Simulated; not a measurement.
# Te2Mo (layers cut from the bulk crystal): band gap by G0W0 on HSE06, part 2 of 2

Wanted: the fundamental gap of Te2Mo (layers cut from the bulk crystal) with a many-body correction, and what it costs.

HSE06, then G0W0 on it, plane waves, PAW. Known limits of the many-body steps: not at the basis limit; coarse mesh for a sheet; no spin-orbit coupling.

So far. Step 2 (The starting point: HSE06): The gap is indirect, with the least direct gap 0.07 eV higher.

In doubt: masses and optical values from hybrid runs of this build are listed as unsure, which bears on the screening that GW takes from such a start.

**3. G0W0 on the 9×9×1 mesh**

G0W0 replaces the xc potential by the self-energy, built once from these orbitals. Only a window of levels is corrected, while the sums run over the empty bands that the input names.

This step: G0W0 on HSE06, plane waves, PAW.

File input.yaml:

```yaml
crystal:
  lattice:
    - [3.4442427173, 0.0, 0.0]
    - [-1.7221213586, 2.98280169, 0.0]
    - [0.0, 0.0, 30.5]
  atoms:
    - { symbol: Te, position: [0.3333333333, 0.6666666667, 0.4404695171] }
    - { symbol: Mo, position: [0.6666666667, 0.3333333333, 0.5] }
    - { symbol: Te, position: [0.3333333333, 0.6666666667, 0.5595304829] }
  periodic: [true, true, false]
kpoints:
  mp_grid: { grid: [9, 9, 1] }
hamiltonian:
  xc: hse06
scf:
  occupations: { method: fixed }
gw:
  n_empty_bands: 330
  ecut_chi: 60
  qp_bands: [v2, c2]
  qp_kpoints: band_edges
  screening: { model: contour_deformation }
```

Started as:

```
> dft run input.yaml --threads 32 --pin off --max-ram 129024MiB --backend cuda --events-out ev --progress --plain --runs-dir out --devices 1 --max-vram 157GiB  # rebuilt from the run's record
```

Numbers of over 12 decimals in the logs are rounded to 6 here.

The log of the run:

```text
GPUs: using 1 of 1 available (devices: 1).
[...]
Crystal: 3 atoms, lattice volume = 313.342 Å³
Basis set: ecut = 420 eV, 6089 PW (Γ)
Bands: 28, of which v1, the nominal top of the filled ones, is band 23 counted from 1 (22 counted from 0)
Symmetry: 12 space group operations
[...]
k-points: 12 of 81 (time reversal used)
[...]
SCF iter   1: F=—  HF=-18916.633495 eV  |F-HF|=—  |Δ(HF+E_count)|=         —  Δρ=2.55e-3  dr2=9.10e-3  ethr=1.77e-3  ⟨swp⟩=11.9  Hψ=1520  notcnv=0
[...]
SCF iter   2: F=—  HF=-18916.640805 eV  |F-HF|=—  |Δ(HF+E_count)|=   7.31e-3  Δρ=1.24e-3  dr2=3.79e-3  ethr=1.98e-5  ⟨swp⟩=6.1  Hψ=1154  notcnv=0  defer=8
[...]
SCF iter   5: F=-18916.642970 eV  HF=-18916.642958 eV  |F-HF|=1.24e-5  |Δ(HF+E_count)|=   2.80e-4  Δρ=7.44e-5  dr2=6.67e-6  ethr=5.83e-7  ⟨swp⟩=5.2  Hψ=874  notcnv=0  defer=7
SCF 1 stopped early in 5 iterations: F = -18916.642970 eV  dr2 = 6.67e-6
[...]
Frozen-core exchange: fock
SCF iter   1: F=—  HF=-18927.562204 eV  |F-HF|=—  |Δ(HF+E_count)|=         —  Δρ=4.96e-3  dr2=1.75e-1  ethr=1.45e-7  ⟨swp⟩=12.7  Hψ=2050  notcnv=0
[...]
SCF iter   2: F=—  HF=-18927.660420 eV  |F-HF|=—  |Δ(HF+E_count)|=   9.82e-2  Δρ=8.84e-3  dr2=9.95e-1  ethr=1.45e-7  ⟨swp⟩=8.3  Hψ=1974  notcnv=0  recentre
[...]
hybrid outer 1: dexx = +8.281e-3 eV, tail = 1.09e-4 eV
[...]
SCF 3 converged in 3 iterations: F = -18927.541522 eV  dr2 = 8.76e-8
[...]
--- G₀W₀: contour deformation, 6 samples at zero and on the imaginary axis and 2 off it, 81 q-points, 330 empty bands' worth ---
  eigenvalues of the whole cell's RPA ε∞ on this k-mesh (on a slab, of 1 + 4πα/V) = 1.1953, 4.1660, 4.1660; static W/v taken at q = 0 is 0.450118
  gw.qp_kpoints: band_edges: 11 of 12 stored k-points solved, in 1 pass; an edge of the gap read off the rows below is read off those points alone
    valence top: of the k-points left out ik 0 came nearest to being solved in a further pass, in band 23 (counted from 1, as in the quasiparticle table): it holds the edge there only if its correction is more favourable than any solved in that band by at least 0.744 eV; those differ by 0.219 eV
    conduction bottom: of the k-points left out ik 0 came nearest to being solved in a further pass, in band 24 (counted from 1, as in the quasiparticle table): it holds the edge there only if its correction is more favourable than any solved in that band by at least 2.189 eV; those differ by 0.209 eV
    ik  band        ε_KS         Σx   Σc(E_QP)       V_xc       Z   E_QP_lin       E_QP  E_QP is
     1    22     -6.0104   -17.9320     1.1182   -17.0218  0.7544    -5.8033    -5.8024  root
     1    23     -5.9313   -17.9057     0.8977   -17.2400  0.7346    -5.7005    -5.6993  root
     1    24     -1.8209   -11.9546    -3.5308   -15.8845  0.7330    -1.4162    -1.4218  root
     1    25     -1.8128   -12.6350    -3.4691   -16.6005  0.7525    -1.3089    -1.3165  root
     2    22     -6.3465   -18.9453     1.3670   -17.9238  0.7274    -6.0042    -6.0010  root
     2    23     -6.1092   -18.2427     0.9857   -17.5359  0.7311    -5.8321    -5.8303  root
     2    24     -3.0068   -12.3798    -3.3517   -16.1856  0.7473    -2.5471    -2.5526  root
     2    25     -2.2599   -13.0412    -3.5046   -17.0762  0.7541    -1.7220    -1.7296  root
     3    22     -6.3934   -17.7398     1.1184   -16.8812  0.7273    -6.1354    -6.1335  root
     3    23     -5.7483   -18.0894     1.0777   -17.2556  0.7468    -5.5056    -5.5044  root
     3    24     -3.1498   -13.1751    -3.5304   -17.1960  0.7381    -2.6527    -2.6593  root
     3    25     -2.6996   -14.2638    -3.4286   -18.2273  0.7345    -2.1561    -2.1647  root
     4    22     -6.1978   -16.8302     1.0766   -15.9085  0.7414    -6.0434    -6.0428  root
     4    23     -5.3610   -17.0088     0.9795   -16.1719  0.7627    -5.2187    -5.2183  root
     4    24     -2.9708   -15.6526    -3.6132   -19.8739  0.7244    -2.3521    -2.3628  root
     4    25     -2.7804   -13.8680    -3.8731   -18.2330  0.7248    -2.2808    -2.2886  root
     5    22     -5.9848   -18.3790     0.9481   -17.7128  0.7317    -5.7047    -5.7029  root
     5    23     -5.9575   -16.8410     1.2375   -15.6966  0.7628    -5.8646    -5.8644  root
     5    24     -2.7363   -12.2516    -3.3385   -16.0356  0.7477    -2.2850    -2.2908  root
     5    25     -2.3787   -13.1671    -3.4566   -17.1686  0.7555    -1.8261    -1.8338  root
     6    22     -6.3479   -16.6948     1.4472   -15.3158  0.7586    -6.2798    -6.2797  root
     6    23     -5.8089   -18.7599     1.0181   -18.0535  0.7340    -5.4992    -5.4971  root
     6    24     -3.3635   -12.6874    -3.2127   -16.3831  0.7485    -2.8748    -2.8805  root
     6    25     -2.5893   -13.8648    -3.6415   -18.0045  0.7313    -2.0831    -2.0912  root
     7    22     -6.9364   -17.2950     1.6885   -15.7270  0.7435    -6.8164    -6.8159  root
     7    23     -5.5113   -17.7801     0.8561   -17.1485  0.7445    -5.2878    -5.2868  root
     7    24     -3.1959   -13.5817    -3.3971   -17.4926  0.7389    -2.6752    -2.6822  root
     7    25     -2.6776   -15.1839    -3.9352   -19.6706  0.7181    -2.1159    -2.1262  root
     8    22     -6.8693   -16.4381     1.4480   -15.0969  0.7399    -6.7629    -6.7625  root
     8    23     -5.3598   -17.1993     0.7439   -16.6312  0.7488    -5.1846    -5.1840  root
     8    24     -2.9880   -15.3314    -3.6713   -19.5839  0.7238    -2.3969    -2.4068  root
     8    25     -2.5221   -14.6841    -3.9962   -19.1899  0.7166    -2.0030    -2.0125  root
     9    22     -6.6679   -16.9944     1.6135   -15.4673  0.7518    -6.5816    -6.5814  root
     9    23     -5.5827   -18.3502     0.8081   -17.8256  0.7346    -5.3008    -5.2991  root
     9    24     -3.3660   -12.9829    -3.2229   -16.6941  0.7456    -2.8719    -2.8777  root
     9    25     -2.6035   -15.3657    -4.0295   -19.9462  0.7151    -2.0419    -2.0525  root
    10    22     -7.1576   -17.7663     1.8138   -16.1087  0.7357    -7.0021    -7.0014  root
    10    23     -5.3481   -17.8561     0.5592   -17.5424  0.7367    -5.1037    -5.1026  root
    10    24     -3.1295   -14.7680    -3.5666   -18.8865  0.7290    -2.5692    -2.5777  root
    10    25     -2.5404   -12.6404    -3.5112   -16.6582  0.7499    -2.0270    -2.0339  root
    11    22     -7.3230   -18.3362     1.9033   -16.6394  0.7282    -7.1178    -7.1164  root
    11    23     -5.1379   -18.0162     0.3844   -17.8903  0.7357    -4.8806    -4.8794  root
    11    24     -3.3403   -15.1206    -3.5112   -19.2071  0.7302    -2.7566    -2.7650  root
    11    25     -2.8477   -12.5935    -3.4352   -16.5431  0.7522    -2.3267    -2.3333  root
```

Elapsed: 29 s, on 1 × NVIDIA GB200 with 32 threads of Arm Neoverse V2, shared host; peak memory 2.6 GiB.

Numbers from this step:

* bands summed: 353
* plane waves in the screening matrix: 327
* q-points in the mesh: 81
* G0W0 gap on the mesh: 1.999 eV
* k of the valence top: 0.3333, 0.3333, 0
* k of the conduction bottom: 0.1111, 0.2222, 0
* starting gap on the mesh: 1.772 eV
* Z at the valence top: 0.7357
* Z at the conduction bottom: 0.7485
* least direct G0W0 gap on the computed points: 2.114 eV

The gap on the mesh goes from 1.77 eV to 2.00 eV, a correction of +0.23 eV. Between the two edge states, bare exchange in place of the xc potential would open the gap by 3.82 eV, and correlation takes back 3.60 eV. The start differs from the 1.73 eV found before because this mesh misses an edge.

Limits: finite bands, cutoff and mesh; coarse mesh for a sheet; no spin-orbit coupling. v1 is the top filled band, c1 the lowest empty one. Levels before and after the correction, in eV, zero at the valence-band top of each column:

```
       conduction bottom  valence top
HSE06               1.77         0.00
 G0W0               2.00         0.00
```

```
                    level  occupation  energy (eV)
HSE06  (0.111 0.222 0) v2           2       -1.210
HSE06  (0.111 0.222 0) v1           2       -0.671
HSE06  (0.111 0.222 0) c1           0        1.774
HSE06  (0.111 0.222 0) c2           0        2.549
HSE06  (0.333 0.333 0) v2           2       -2.185
HSE06  (0.333 0.333 0) v1           2        0.000
HSE06  (0.333 0.333 0) c1           0        1.798
HSE06  (0.333 0.333 0) c2           0        2.290
 G0W0  (0.111 0.222 0) v2           2       -1.400
 G0W0  (0.111 0.222 0) v1           2       -0.618
 G0W0  (0.111 0.222 0) c1           0        1.999
 G0W0  (0.111 0.222 0) c2           0        2.788
 G0W0  (0.333 0.333 0) v2           2       -2.237
 G0W0  (0.333 0.333 0) v1           2        0.000
 G0W0  (0.333 0.333 0) c1           0        2.114
 G0W0  (0.333 0.333 0) c2           0        2.546
```

How the two edges are built up, in eV (the quasiparticle level is the starting level plus Σx plus Σc less Vxc):

```csv
run,edge,start,Σx,Σc,Vxc,Z,QP
G0W0,valence top,-5.14,-18.02,0.38,-17.89,0.74,-4.88
G0W0,conduction bottom,-3.36,-12.69,-3.21,-16.38,0.75,-2.88
```

For a hybrid start, Vxc holds its share of exact exchange.

The mesh misses an edge: the HSE06 gap is 1.77 eV on it and 1.73 eV over the chosen points and its own mesh together. Taking the shift of +0.23 eV as rigid gives 1.96 eV for the zone.

**4. Results**

| Property | Result |
| --- | --- |
| HSE06 gap | 1.73 eV, indirect |
| G0W0 gap on the mesh | 2.00 eV, from k = (0.333, 0.333, 0.000) to k = (0.111, 0.222, 0.000) |
| G0W0 gap over the zone (rigid shift) | 1.96 eV |
| GW settings | 9×9×1 mesh, 330 empty bands, screening to 60 eV |
| known limits | not at the basis limit; coarse mesh for a sheet; no spin-orbit coupling |

**Reading.** G0W0 changes the gap by +0.23 eV, from 1.77 eV to 2.00 eV on the mesh: the valence edge shifts by +0.26 eV and the conduction edge by +0.48 eV on the run's own scale; in a sheet such absolute shifts are far from their band limit. Z is 0.74 and 0.75 at the edges, as usual for well-defined quasiparticles. The GW step took 29 s, about 6.4 times the 4.5 s of the HSE06 step. Bands and cutoff are finite, so the gap is not at the basis limit. The miss can reach some tenths of an eV and take either sign; the mesh is an error of its own. The mesh in the plane is coarse for a sheet; gap and any exciton binding can still move on denser ones. The many-body steps are scalar-relativistic: spin-orbit coupling is not in them.

[Paths, hosts, dates, memory and timing lines, banners, echoed tables and standing remarks are left out of the program output.]

[Logs are printed without paths, hosts, clocks, repeated set-up lines and the standing remarks that a program may print on its own settings, such as how far it seeks lower states.]

[Runs of the session that timed out or met a known fault of the program may be left out.]

[Cells called generated may have been cut or substituted from an entry of the Crystallography Open Database or the Materials Project.]

[Hosts, paths, dates, database ids (printed as entryN), source tags and the programs' standing remarks are cut or masked in the printed files.]
